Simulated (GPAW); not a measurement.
# Cost against accuracy in the optics of TlBr, part 2 of 2

Aim: to see which settings the spectrum of TlBr depends on, and what each costs.

GPAW 26.7.0; DFT, PBE, plane-wave PAW (GPAW data sets), scalar-relativistic, RPA, optical limit.

So far, electronic dielectric constant ε∞, mean over x, y and z (by symmetry where fewer were run): step 3 (dielectric function, RPA) 5.64.

### Step 7. Scissors of 1.6 eV

Input file df.py:

```python
from gpaw.response.df import DielectricFunction

df = DielectricFunction('full.gpw', frequencies={'type': 'nonlinear', 'domega0': 0.03, 'omega2': 8},
                        ecut=50,
                        eta=0.15,
                        nbands=57,
                        eshift=1.6,
                        txt='df.txt')
for direction in ['x']:
    df.get_dielectric_function(xc='RPA', direction=direction, filename=f'df_{direction}.csv')
```

Command:

```sh
$ OMP_NUM_THREADS=1 python df.py
```

Numbers of over 12 decimals in the logs are rounded to 6 here.

What it wrote:

```text
Using integrator: PointIntegrator
NonLinearFrequencyDescriptor(from 0.000 to 59.487 eV, 487 points)
Nonperiodic BCs:  [False False False]
Using integrator: PointIntegrator
NonLinearFrequencyDescriptor(from 0.000 to 59.487 eV, 487 points)
Nonperiodic BCs:  [False False False]

Calculating chi0 body with:
    Ground state adapter containing:
    Number of spins: 1
    Number of kpoints: 729
    Number of irreducible kpoints: 35
    Number of completely occupied states: 10
    Number of partially occupied states: 10

    Linear response parametrization:
    q_c: [0.0, 0.0, 0.0]
[...]
Calculating chi0 optical extensions with:
    Ground state adapter containing:
    Number of spins: 1
    Number of kpoints: 729
    Number of irreducible kpoints: 35
    Number of completely occupied states: 10
    Number of partially occupied states: 10

    Linear response parametrization:
    Number of frequency points: 487
    Planewave cutoff: 50.0
    Number of bands: 57
    Number of planewaves: 57
    Broadening (eta): 0.15
Integrating chi0 head and wings.

Symmetries of q_c:
    Direct symmetries (Uq -> q): 48
    Indirect symmetries (TUq -> q): 0
In total 48 allowed symmetries.

35 groups of equivalent kpoints. 95.198903% reduction.

Integral kind: spectral function wings
```

The job ended after 9.9 s (1 thread of Arm Neoverse V2, shared host; peak memory 0.29 GiB).

Read-outs, printed or worked out from the files:

- electronic dielectric constant ε∞, mean over x, y and z (by symmetry where fewer were run): 4.576
- main peak of Im epsilon, first axis: 6.434 eV

The runs together. The Im ε by photon energy; read off at these points:

```
photon energy (eV)  base run  scissors of 1.6 eV
             0.000         0                   0
             0.250    0.0170             0.00614
             0.500    0.0350              0.0124
             0.750    0.0555              0.0190
             1.000    0.0805              0.0261
             1.250     0.114              0.0339
             1.500     0.165              0.0426
             1.750     0.268              0.0528
             2.000     0.625              0.0648
             2.250     0.753              0.0797
             2.500      1.60              0.0989
             2.750      2.11               0.125
             3.000      2.48               0.165
             3.250      3.00               0.237
             3.500      3.94               0.442
             3.750      4.70               0.814
             4.000      6.53                1.05
             4.250      7.62                2.26
             4.500      7.74                2.23
             4.750      10.5                3.11
             4.840      10.9                3.06
             5.000      9.71                3.38
             5.250      7.14                4.47
             5.500      7.03                5.54
             5.750      5.35                7.53
             6.000      4.60                7.77
             6.250      3.94                9.01
             6.441      3.68                11.0
             6.500      3.93                10.7
             6.750      3.63                8.28
             7.000      3.31                7.28
             7.250      3.16                6.02
             7.500      2.32                4.61
             7.750      1.64                4.72
             8.000      1.26                3.61
             8.250      1.42                4.04
             8.500      2.15                3.26
             8.750      1.99                3.44
             9.000      1.89                2.64
             9.250      1.85                2.01
             9.500      2.29                1.34
             9.549      2.38                1.30
             9.750      2.04                1.25
            10.000      2.07                1.95
            10.250      1.81                2.23
            10.500      1.05                1.88
            10.750      1.10                1.91
            11.000      1.20                2.04
            11.250      1.17                2.34
            11.500      1.23                1.95
            11.750      1.30                2.15
            12.000     0.939                1.29
            12.250     0.859                1.04
            12.500     0.949                1.22
            12.750     0.988                1.22
            13.000     0.938                1.18
            13.250      1.05                1.41
            13.500      1.31                1.07
            13.750      1.39               0.895
```

ε∞ goes from 5.64 to 4.58 and the main peak goes from 4.83 to 6.43 eV, at about the same cost with the bands' step included (this step alone took 9.9 s, against 9.9 s).

### Step 8. Scissors of 2 eV

A scissors shift moves all empty bands up rigidly, as a cheap stand-in for the quasiparticle correction.

Changes to df.py since step 7:

```diff
@@ -6,3 +6,3 @@
                         nbands=57,
-                        eshift=1.6,
+                        eshift=2.0,
                         txt='df.txt')
```

Command:

```sh
$ OMP_NUM_THREADS=1 python df.py
```

What it wrote:

```text
Using integrator: PointIntegrator
NonLinearFrequencyDescriptor(from 0.000 to 59.487 eV, 487 points)
Nonperiodic BCs:  [False False False]
Using integrator: PointIntegrator
NonLinearFrequencyDescriptor(from 0.000 to 59.487 eV, 487 points)
Nonperiodic BCs:  [False False False]

Calculating chi0 body with:
    Ground state adapter containing:
    Number of spins: 1
    Number of kpoints: 729
    Number of irreducible kpoints: 35
    Number of completely occupied states: 10
    Number of partially occupied states: 10

    Linear response parametrization:
    q_c: [0.0, 0.0, 0.0]
[...]
Calculating chi0 optical extensions with:
    Ground state adapter containing:
    Number of spins: 1
    Number of kpoints: 729
    Number of irreducible kpoints: 35
    Number of completely occupied states: 10
    Number of partially occupied states: 10

    Linear response parametrization:
    Number of frequency points: 487
    Planewave cutoff: 50.0
    Number of bands: 57
    Number of planewaves: 57
    Broadening (eta): 0.15
Integrating chi0 head and wings.

Symmetries of q_c:
    Direct symmetries (Uq -> q): 48
    Indirect symmetries (TUq -> q): 0
In total 48 allowed symmetries.

35 groups of equivalent kpoints. 95.198903% reduction.

Integral kind: spectral function wings
```

It took 10 s on 1 thread; peak memory 0.29 GiB.

Read-outs, printed or worked out from the files:

```
electronic dielectric constant ε∞, mean over x, y and z (by symmetry where fewer were run) : 4.392
main peak of Im epsilon, first axis                                                        : 6.835 eV
```

The runs together. The Im ε by photon energy; read off at these points:

```
photon energy (eV)  base run  scissors of 2 eV
             0.000         0                 0
             0.250    0.0170           0.00504
             0.500    0.0350            0.0102
             0.750    0.0555            0.0155
             1.000    0.0805            0.0212
             1.250     0.114            0.0274
             1.500     0.165            0.0342
             1.750     0.268            0.0419
             2.000     0.625            0.0507
             2.250     0.753            0.0612
             2.500      1.60            0.0740
             2.750      2.11            0.0902
             3.000      2.48             0.112
             3.250      3.00             0.142
             3.500      3.94             0.191
             3.750      4.70             0.292
             4.000      6.53             0.648
             4.250      7.62             0.779
             4.500      7.74              1.63
             4.750      10.5              2.14
             4.840      10.9              2.21
             5.000      9.71              2.51
             5.250      7.14              3.04
             5.500      7.03              3.97
             5.750      5.35              4.74
             6.000      4.60              6.58
             6.250      3.94              7.66
             6.500      3.93              7.79
             6.750      3.63              10.5
             6.820      3.38              11.0
             7.000      3.31              9.82
             7.250      3.16              7.24
             7.500      2.32              7.13
             7.750      1.64              5.42
             8.000      1.26              4.68
             8.250      1.42              4.01
             8.500      2.15              3.97
             8.750      1.99              3.69
             9.000      1.89              3.38
             9.250      1.85              3.22
             9.500      2.29              2.37
             9.549      2.38              2.27
             9.750      2.04              1.68
            10.000      2.07              1.29
            10.250      1.81              1.45
            10.500      1.05              2.19
            10.750      1.10              2.03
            11.000      1.20              1.93
            11.250      1.17              1.87
            11.500      1.23              2.32
            11.750      1.30              2.08
            12.000     0.939              2.11
            12.250     0.859              1.84
            12.500     0.949              1.07
            12.750     0.988              1.12
            13.000     0.938              1.22
            13.250      1.05              1.21
            13.500      1.31              1.26
            13.750      1.39              1.35
```

ε∞ goes from 5.64 to 4.39 and the main peak goes from 4.83 to 6.83 eV, at about the same cost with the bands' step included (this step alone took 10 s, against 9.9 s).

### Step 9. The ladder

Times include the step that made the bands; memory is that of the last step alone.

Times are for 1 thread of Arm Neoverse V2, shared host. Results by setting:

```
no.                       run  electronic dielectric constant ε∞, mean over x, y and z (by symmetry where fewer were run)  main peak of Im epsilon, first axis (eV)  time  memory (GiB)
  1  dielectric function, RPA                                                                                       5.638                                     4.834  86 s          0.29
  2        scissors of 0.4 eV                                                                                       5.308                                     5.234  86 s          0.29
  3        scissors of 0.8 eV                                                                                       5.027                                     5.635  86 s          0.29
  4        scissors of 1.2 eV                                                                                       4.787                                     6.034  86 s          0.29
  5        scissors of 1.6 eV                                                                                       4.576                                     6.434  86 s          0.29
  6          scissors of 2 eV                                                                                       4.392                                     6.835  86 s          0.29
```

### Step 10. Summary of results

* electronic dielectric constant ε∞, mean over x, y and z (by symmetry where fewer were run) (RPA): 5.64
* main peak of Im epsilon, first axis: 4.83 eV

In words: ε∞ moves most in “scissors of 2 eV” (-22 %), “scissors of 1.6 eV” (-19 %) and “scissors of 1.2 eV” (-15 %). On the mesh the gap is 2.09 eV and the least direct gap 2.09 eV. Across the runs of step 9 the electronic dielectric constant ε∞, mean over x, y and z (by symmetry where fewer were run) runs from 4.39 (scissors of 2 eV) to 5.64 (dielectric function, RPA). Excitons and phonon-assisted transitions are missing; PBE gaps are as a rule too small, which pulls the onset down and ε∞ up, while the missing spin-orbit coupling works the other way with such heavy atoms. Spin-orbit coupling is left out although heavy atoms are present. The sum runs over mesh points, so small or evenly spaced maxima can still be ripples of the mesh.

[Machine, clock and banner lines and Python warnings are left out of the logs.]

[Logs are printed without paths, hosts, clocks, repeated set-up lines and the standing remarks that a program may print on its own settings, such as how far it seeks lower states.]

[Hosts, paths, dates, database ids (printed as entryN), source tags and the programs' standing remarks are cut or masked in the printed files.]
